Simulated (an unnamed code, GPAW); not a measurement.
## Polarisability and absorbance of two-dimensional InTe (model structure)

Wanted: the polarisability per area and the absorbance of a InTe (model structure) sheet. The structure is a model built here, which may or may not match a known phase. The cell is first relaxed with the unnamed code.

Method: DFT, revPBE, plane-wave PAW (GPAW data sets), scalar-relativistic, RPA, optical limit, in GPAW 26.7.0.

Most raw output is cut from this account.

### Step 1. Starting point

The cell holds 4 atoms: 2 Te and 2 In. Cell: a = 4.298 Å, b = 4.298 Å, c = 35.071 Å, α = 90.0°, β = 90.0°, γ = 120.0°. All Se replaced by Te in a single layer of InSe. Vacuum lies along c. The height across the vacuum is the one that the program set for its solve, not the one typed.

### Step 2. Relaxation

The structure was built or cut out here, so it is relaxed before any spectrum is computed.

This step: DFT, revPBE, plane-wave PAW, default files, scalar-relativistic, relaxation (unnamed code).

The input, input.yaml:

```yaml
crystal:
  lattice:
    - [4.2975840272, 2.9e-09, 0.0]
    - [-2.1487920161, 3.721816941, 0.0]
    - [0.0, 0.0, 21.30730456]
  atoms:
    - { symbol: Te, position: [0.3333333333, 0.6666666667, 0.63224258] }
    - { symbol: Te, position: [0.3333333333, 0.6666666667, 0.36775742] }
    - { symbol: In, position: [0.0, 0.0, 0.56962125] }
    - { symbol: In, position: [0.0, 0.0, 0.43037875] }
  periodic: [true, true, false]
kpoints:
  mp_grid: { grid: [6, 6, 1] }
scf:
  occupations: { method: fermi_dirac, width: 0.05 }
hamiltonian:
  xc: revpbe
output:
  forces: true
  stress: true
relax:
  f_tol: 0.02
  max_steps: 50
  cell: {}
```

Run with:

```sh
$ dft run input.yaml --threads 1 --pin off --max-ram 4096MiB --backend cpu --events-out ev --progress --plain --runs-dir out
```

The job ended after 58 s (1 thread of Arm Neoverse V2, shared host; peak memory 0.62 GiB).

With the open boundary the program solves in a cell lengthened to 35.1 Å along the normal; volumes below are of that cell.

Relaxation path:

| step | energy less that of the first step (eV) | largest force component (eV/Å) | volume (Å³) |
| --- | --- | --- | --- |
| 1 | 0.0000 | 1.0829 | 560.95 |
| 2 | 0.1284 | 2.2593 | 581.71 |
| 3 | -0.1519 | 0.0632 | 585.32 |
| 4 | -0.1597 | 0.0490 | 594.97 |
| 5 | -0.1605 | 0.0036 | 598.84 |
| 6* | -0.1622 | 0.0038 | 598.84 |

Relaxation steps marked * repeat the geometry before them on a plane-wave basis chosen anew for their cell, so energy and pressure can jump there. Relaxation step 2 was tried and not accepted.

The run keeps the 12 symmetry operations that it works with, so distortions that break them were not tested.

| cell as run | before | after | change |
| --- | --- | --- | --- |
| a (Å) | 4.298 | 4.440 | +3.3 % |
| b (Å) | 4.298 | 4.440 | +3.3 % |

The atoms that moved most (Å, along periodic axes as changes of fractional coordinates times the final cell, across vacuum about the mean position):

| atom | dx | dy | dz | length |
| --- | --- | --- | --- | --- |
| In3 | 0.000 | 0.000 | -0.058 | 0.058 |
| In4 | 0.000 | 0.000 | 0.058 | 0.058 |
| Te2 | 0.000 | 0.000 | 0.016 | 0.016 |
| Te1 | 0.000 | 0.000 | -0.016 | 0.016 |

The relaxed structure:

```xyz
4
Lattice="4.4403 0.0000 0.0000 -2.2202 3.8454 0.0000 0.0000 0.0000 35.0709" Properties=species:S:1:pos:R:3
Te    0.0000    2.5636   13.4549
Te    0.0000    2.5636    7.8524
In    0.0000    0.0000   12.0792
In    0.0000    0.0000    9.2281
```

The relaxation ends with a largest force component of 0.0038 eV/Å.

### Step 3. Ground state

The self-consistent density comes first; it also tells whether there is a gap, which decides the occupations and the need for a Drude term.

This step: DFT, revPBE, plane-wave PAW (GPAW data sets), scalar-relativistic, ground state (GPAW 26.7.0).

The cell differs from the one that the last finished run ended in (c 35.071 → 21.307 Å).

The input, gs.py:

```python
from ase import Atoms
from ase.dft.bandgap import bandgap
from gpaw import GPAW, PW, FermiDirac

atoms = Atoms(['Te', 'Te', 'In', 'In'],
              cell=[[4.440329110898, 0.000000002972, 0.000000000000],
                    [-2.220164558023, 3.845437809715, 0.000000000000],
                    [0.000000000000, 0.000000000000, 21.307304560000]],
              scaled_positions=[[0.333333333333, 0.666666666667, 0.631468843000],
                                [0.333333333333, 0.666666666667, 0.368531157000],
                                [1.000000000000, 0.000000000000, 0.566906453000],
                                [1.000000000000, 0.000000000000, 0.433093547000]],
              pbc=[True, True, False])
atoms.calc = GPAW(mode=PW(450), xc='revPBE', kpts={'size': (6, 6, 1), 'gamma': True},
                  occupations=FermiDirac(0.05), maxiter=150, txt='gs.txt')
print('energy (eV)', atoms.get_potential_energy())
print('Fermi level (eV)', atoms.calc.get_fermi_level())
print('valence electrons', atoms.calc.get_number_of_electrons())
print('gap (eV)', bandgap(atoms.calc, output=None)[0])
print('direct gap (eV)', bandgap(atoms.calc, direct=True, output=None)[0])
atoms.calc.write('gs.gpw')
```

Run with:

```sh
$ OMP_NUM_THREADS=1 python gs.py
```

Numbers from this step:

```
energy                 : -12.24 eV
Fermi energy           : -1.044 eV
gap on the k-mesh      : 1.237 eV
direct gap on the mesh : 1.252 eV
electrons              : 38
```

There is a gap, 1.24 eV on this mesh (points off the mesh can give less), so no carriers' term is needed.

### Step 4. Bands for the response

The response needs many more empty bands than the density does.

This step: DFT, revPBE, plane-wave PAW (GPAW data sets), scalar-relativistic, bands at fixed density (GPAW 26.7.0).

The input, nscf.py:

```python
from ase.dft.bandgap import bandgap
from gpaw import GPAW, FermiDirac

calc = GPAW('gs.gpw').fixed_density(kpts={'size': (17, 17, 1), 'gamma': True}, nbands=80, convergence={'bands': 74},
                                    occupations=FermiDirac(0.001), txt='nscf.txt')
print('gap (eV)', bandgap(calc, output=None)[0])
print('direct gap (eV)', bandgap(calc, direct=True, output=None)[0])
print('top band over the Fermi level (eV)', min(calc.get_eigenvalues(kpt=k)[73] for k in range(len(calc.get_ibz_k_points()))) - calc.get_fermi_level())
calc.write('full.gpw', mode='all')
```

Run with:

```sh
$ OMP_NUM_THREADS=1 python nscf.py
```

Numbers from this step:

* gap on the k-mesh: 1.201 eV

### Step 5. Dielectric function, RPA

Local fields let the induced charge screen the field inside the cell, which as a rule lowers ε, most along directions where the density is uneven.

This step: DFT, revPBE, plane-wave PAW (GPAW data sets), scalar-relativistic, RPA, optical limit (GPAW 26.7.0).

The input, df.py:

```python
from gpaw.response.df import DielectricFunction

df = DielectricFunction('full.gpw', frequencies={'type': 'nonlinear', 'domega0': 0.03, 'omega2': 8},
                        ecut=50,
                        eta=0.1,
                        nbands=74,
                        truncation='2D',
                        txt='df.txt')
for direction in ['x', 'z']:
    df.get_polarizability(xc='RPA', direction=direction, filename=f'df_{direction}.csv')
```

Run with:

```sh
$ OMP_NUM_THREADS=1 python df.py
```

Read-outs, printed or worked out from the files:

| Quantity | Value |
| --- | --- |
| static polarisability along x | 5.180 Å |
| strongest absorbance peak | 3.665 eV |
| peak absorbance | 22.90 % |

Some rows of df_x.csv (energy; Re and Im without local fields; Re and Im with them):

```text
0.000000, 6.245301, -0.000000, 5.180366, 0.000000
0.460735, 6.373120, 0.057680, 5.283015, 0.046367
0.943989, 6.847434, 0.151381, 5.665575, 0.122697
1.451455, 8.198148, 0.589078, 6.777319, 0.499856
1.984998, 8.451743, 2.399052, 6.748731, 2.048971
2.546682, 12.396906, 4.494443, 9.436572, 3.168924
3.138794, 4.889573, 11.634213, 4.918902, 8.950079
3.763875, -4.689947, 10.368339, -3.136282, 10.799680
4.424758, -1.763627, 6.211070, -1.230976, 4.894139
5.124608, -0.819614, 7.308025, 0.405898, 5.573177
5.866977, -3.833016, 4.368240, -2.339054, 4.348460
6.655862, -2.803641, 2.071203, -2.411916, 2.359689
7.495775, -1.898665, 1.609217, -1.686689, 1.517308
8.391833, -1.720055, 1.231601, -1.445910, 1.081004
9.349861, -1.592605, 0.900566, -1.131767, 0.946980
10.376517, -1.273530, 0.462527, -1.187355, 0.560495
11.479449, -0.878009, 0.433802, -0.784145, 0.342238
12.667487, -0.887439, 0.351626, -0.592136, 0.401031
13.950874, -0.694934, 0.239531, -0.557265, 0.290098
15.341572, -0.526796, 0.162666, -0.422335, 0.246076
```

The absorbance of the free sheet, E ∥ x has structure finer than the step of the table below, so its rows give means over 0.5 eV, whole bins alone (the curve runs from 0 to 16.3 eV). Peaks (eV: height): 3.68: 22.8, 5.32: 16.8.

Values under the direct gap are tails of Lorentzian lines. Absorbance of the free sheet, E ∥ x against photon energy; means over each step:

| photon energy (eV) | absorbance of the free sheet, E ∥ x (%) |
| --- | --- |
| 0.5 | 0.0182 |
| 1.0 | 0.0959 |
| 1.5 | 0.791 |
| 2.0 | 2.65 |
| 2.5 | 5.27 |
| 3.0 | 13.7 |
| 3.5 | 19.0 |
| 4.0 | 13.9 |
| 4.5 | 12.2 |
| 5.0 | 12.9 |
| 5.5 | 14.7 |
| 6.0 | 12.3 |
| 6.5 | 9.78 |
| 7.0 | 7.49 |
| 7.5 | 6.58 |
| 8.0 | 6.32 |
| 8.5 | 5.71 |
| 9.0 | 4.86 |
| 9.5 | 5.27 |
| 10.0 | 4.80 |
| 10.5 | 3.36 |
| 11.0 | 2.76 |
| 11.5 | 2.37 |
| 12.0 | 2.64 |
| 12.5 | 2.92 |
| 13.0 | 2.87 |
| 13.5 | 2.87 |
| 14.0 | 2.42 |
| 14.5 | 2.23 |
| 15.0 | 2.64 |
| 15.5 | 2.41 |
| 16.0 | 2.37 |

The Im polarisability per area has structure finer than the step of the table below, so its rows give means over 0.5 eV, whole bins alone (the curve runs from 0 to 16.3 eV). Peaks (eV: height): E ∥ x 3.68: 12.9, 5.32: 6.02; E ∥ z 12.42: 1.68.

Values under the direct gap are tails of Lorentzian lines. Table of Im polarisability per area by photon energy; means over each step:

| photon energy (eV) | E ∥ x (Å) | E ∥ z (Å) |
| --- | --- | --- |
| 0.5 | 0.0521 | 8.1e-4 |
| 1.0 | 0.145 | 0.00269 |
| 1.5 | 0.795 | 0.0107 |
| 2.0 | 2.13 | 0.0149 |
| 2.5 | 3.49 | 0.0233 |
| 3.0 | 8.42 | 0.0363 |
| 3.5 | 10.7 | 0.0635 |
| 4.0 | 6.49 | 0.0741 |
| 4.5 | 4.89 | 0.0716 |
| 5.0 | 4.69 | 0.0850 |
| 5.5 | 5.01 | 0.0991 |
| 6.0 | 3.70 | 0.0857 |
| 6.5 | 2.64 | 0.130 |
| 7.0 | 1.83 | 0.196 |
| 7.5 | 1.48 | 0.255 |
| 8.0 | 1.33 | 0.319 |
| 8.5 | 1.12 | 0.258 |
| 9.0 | 0.894 | 0.285 |
| 9.5 | 0.922 | 0.493 |
| 10.0 | 0.796 | 0.542 |
| 10.5 | 0.521 | 0.541 |
| 11.0 | 0.407 | 0.792 |
| 11.5 | 0.332 | 1.23 |
| 12.0 | 0.355 | 1.36 |
| 12.5 | 0.378 | 1.51 |
| 13.0 | 0.358 | 1.16 |
| 13.5 | 0.344 | 1.14 |
| 14.0 | 0.279 | 0.992 |
| 14.5 | 0.247 | 0.650 |
| 15.0 | 0.284 | 0.548 |
| 15.5 | 0.250 | 0.522 |
| 16.0 | 0.238 | 0.447 |

Table of Re polarisability per area by photon energy:

| photon energy (eV) | E ∥ x (Å) | E ∥ z (Å) |
| --- | --- | --- |
| 0.0 | 5.18 | 0.603 |
| 0.5 | 5.30 | 0.605 |
| 1.0 | 5.74 | 0.612 |
| 1.5 | 6.96 | 0.617 |
| 2.0 | 6.78 | 0.628 |
| 2.5 | 8.87 | 0.642 |
| 3.0 | 6.81 | 0.654 |
| 3.5 | 3.73 | 0.680 |
| 4.0 | -1.30 | 0.661 |
| 4.5 | -0.949 | 0.659 |
| 5.0 | 0.462 | 0.718 |
| 5.5 | -2.14 | 0.689 |
| 6.0 | -2.64 | 0.728 |
| 6.5 | -2.35 | 0.798 |
| 7.0 | -2.33 | 0.828 |
| 7.5 | -1.69 | 0.824 |
| 8.0 | -1.55 | 0.823 |
| 8.5 | -1.36 | 0.784 |
| 9.0 | -1.27 | 0.972 |
| 9.5 | -1.17 | 1.03 |
| 10.0 | -1.32 | 0.874 |
| 10.5 | -1.13 | 0.993 |
| 11.0 | -0.995 | 1.11 |
| 11.5 | -0.781 | 1.05 |
| 12.0 | -0.647 | 0.689 |
| 12.5 | -0.616 | 0.212 |
| 13.0 | -0.622 | 0.00622 |
| 13.5 | -0.579 | 0.0704 |
| 14.0 | -0.554 | -0.274 |
| 14.5 | -0.465 | -0.262 |
| 15.0 | -0.445 | -0.0710 |
| 15.5 | -0.398 | -0.0946 |
| 16.0 | -0.361 | 0.114 |

### Step 6. What came out

```yaml
static_polarisability_along_x: 5.18 Å
strongest_absorbance_peak: 3.67 eV
peak_absorbance: 22.9 %
```

At this level (revPBE, RPA) the InTe sheet has a static in-plane polarisability of 5.18 Å and absorbs 3.5 % of green light at normal incidence. In the base run the highest peak of the absorbance is 22.9 % of normally incident light, at 3.67 eV (E ∥ x, up to 16 eV). On the mesh the gap is 1.20 eV and the least direct gap 1.25 eV, so on this mesh the band edges lie at different points. Excitons and phonon-assisted transitions are missing; revPBE gaps are as a rule too small, which pulls the onset down and the polarisability up. Spin-orbit coupling is left out although heavy atoms are present. The sum runs over mesh points, so small or evenly spaced maxima can still be ripples of the mesh. The curves end at 16 eV, about where the summed bands run out. GPAW gives the polarisability directly, with the Coulomb interaction cut off across the sheet. The mesh misses the corner K of the hexagonal zone, so gaps read from it can be too wide where band edges lie there. Besides steps told in other documents, this task had 1 step that the program refused or didn't finish; those not told in a step above aren't shown.

[Machine, clock and banner lines and Python warnings are left out of the logs.]

[Logs are printed without paths, hosts, clocks, repeated set-up lines and the standing remarks that a program may print on its own settings, such as how far it seeks lower states.]

[Hosts, paths, dates, database ids (printed as entryN), source tags and the programs' standing remarks are cut or masked in the printed files.]
